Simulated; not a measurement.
**From HSE06 to G0W0: Te2Mo (layers cut from the bulk crystal)**

The cell holds 6 atoms: 4 Te and 2 Mo. Cell: a = 3.439 Å, b = 3.439 Å, c = 43.800 Å, α = 90.0°, β = 90.0°, γ = 120.0°. It derives from Te2Mo. Regions: layer 1, 3 atoms (2 Te and 1 Mo); layer 2, 3 atoms (2 Te and 1 Mo). Vacuum lies along c.

```xyz
6
Lattice="3.4389 0.0000 0.0000 -1.7195 2.9782 0.0000 0.0000 0.0000 43.8000" Properties=species:S:1:pos:R:3
Te    0.0000    1.9855   16.7499
Mo    1.7195    0.9927   18.5643
Te    0.0000    1.9855   20.3823
Te    1.7195    0.9927   23.4177
Mo    0.0000    1.9855   25.2357
Te    1.7195    0.9927   27.0501
```

```
method               : G0W0 on HSE06, plane waves, PAW (and 1 further level or step)
program              : unnamed code
settings of one run  : cutoff 420 eV, 9×9×1 k-mesh, default PAW, empty bands 473, screening cutoff 60 eV, screening contour deformation, QP bands (v2, c2)
cost                 : 2 runs, 71 s in all on 1 × NVIDIA GB200 with 32 threads of Arm Neoverse V2, shared host (the runs of this entry)
notes                : In doubt: masses and optical values from hybrid runs of this build are listed as unsure (in some of the runs), which bears on the screening that GW takes from such a start. Values taken over the cell’s volume include its vacuum. The structure was relaxed with PBEsol-D3(BJ). Limits: coarse mesh for a sheet; no spin-orbit coupling. Bands and cutoff are finite, so the gap is not at the basis limit. The miss can reach some tenths of an eV and take either sign; the mesh is an error of its own. The mesh in the plane is coarse for a sheet; gap and any exciton binding can still move on denser ones.
HSE06 gap            : 1.15 eV, indirect
G0W0 gap on the mesh : 1.30 eV, from k = Γ to k = (0.222, 0.222, 0.000)
GW settings          : 9×9×1 mesh, 473 empty bands, screening to 60 eV
known limits         : not at the basis limit; coarse mesh for a sheet; no spin-orbit coupling
```

The correction moves the gap on the mesh from 1.15 eV to 1.30 eV (+0.15 eV): the valence edge shifts by +0.29 eV and the conduction edge by +0.44 eV on the run's own scale; in a sheet such absolute shifts are far from their band limit. Z is 0.76 and 0.76 at the edges, as usual for well-defined quasiparticles.

**Te2Mo (layers cut from the bulk crystal): band gap by G0W0 on HSE06**

The cell holds 3 atoms: 2 Te and 1 Mo. Cell: a = 3.444 Å, b = 3.444 Å, c = 30.500 Å, α = 90.0°, β = 90.0°, γ = 120.0°. It derives from Te2Mo. Vacuum lies along c.

```xyz
3
Lattice="3.4442 0.0000 0.0000 -1.7221 2.9828 0.0000 0.0000 0.0000 30.5000" Properties=species:S:1:pos:R:3
Te    0.0000    1.9885   13.4343
Mo    1.7221    0.9943   15.2500
Te    0.0000    1.9885   17.0657
```

```
method                               : G0W0 on HSE06, plane waves, PAW (and 1 further level or step)
program                              : unnamed code
settings of one run                  : cutoff 420 eV, 9×9×1 k-mesh, default PAW, empty bands 330, screening cutoff 60 eV, screening contour deformation, QP bands (v2, c2)
cost                                 : 2 runs, 33 s in all on 1 × NVIDIA GB200 with 32 threads of Arm Neoverse V2, shared host (the runs of this entry)
notes                                : In doubt: masses and optical values from hybrid runs of this build are listed as unsure (in some of the runs), which bears on the screening that GW takes from such a start. Values taken over the cell’s volume include its vacuum. The structure was relaxed with PBEsol-D3(BJ). Limits: coarse mesh for a sheet; no spin-orbit coupling. Bands and cutoff are finite, so the gap is not at the basis limit. The miss can reach some tenths of an eV and take either sign; the mesh is an error of its own. The mesh in the plane is coarse for a sheet; gap and any exciton binding can still move on denser ones.
HSE06 gap                            : 1.73 eV, indirect
G0W0 gap on the mesh                 : 2.00 eV, from k = (0.333, 0.333, 0.000) to k = (0.111, 0.222, 0.000)
G0W0 gap over the zone (rigid shift) : 1.96 eV
GW settings                          : 9×9×1 mesh, 330 empty bands, screening to 60 eV
known limits                         : not at the basis limit; coarse mesh for a sheet; no spin-orbit coupling
```

G0W0 changes the gap by +0.23 eV, from 1.77 eV to 2.00 eV on the mesh: the valence edge shifts by +0.26 eV and the conduction edge by +0.48 eV on the run's own scale; in a sheet such absolute shifts are far from their band limit. Z is 0.74 and 0.75 at the edges, as usual for well-defined quasiparticles.

[Paths, hosts, dates, memory and timing lines, banners, echoed tables and standing remarks are left out of the program output.]

[Logs are printed without paths, hosts, clocks, repeated set-up lines and the standing remarks that a program may print on its own settings, such as how far it seeks lower states.]

[Runs of the session that timed out or met a known fault of the program may be left out.]

[Cells called generated may have been cut or substituted from an entry of the Crystallography Open Database or the Materials Project.]

[Hosts, paths, dates, database ids (printed as entryN), source tags and the programs' standing remarks are cut or masked in the printed files.]
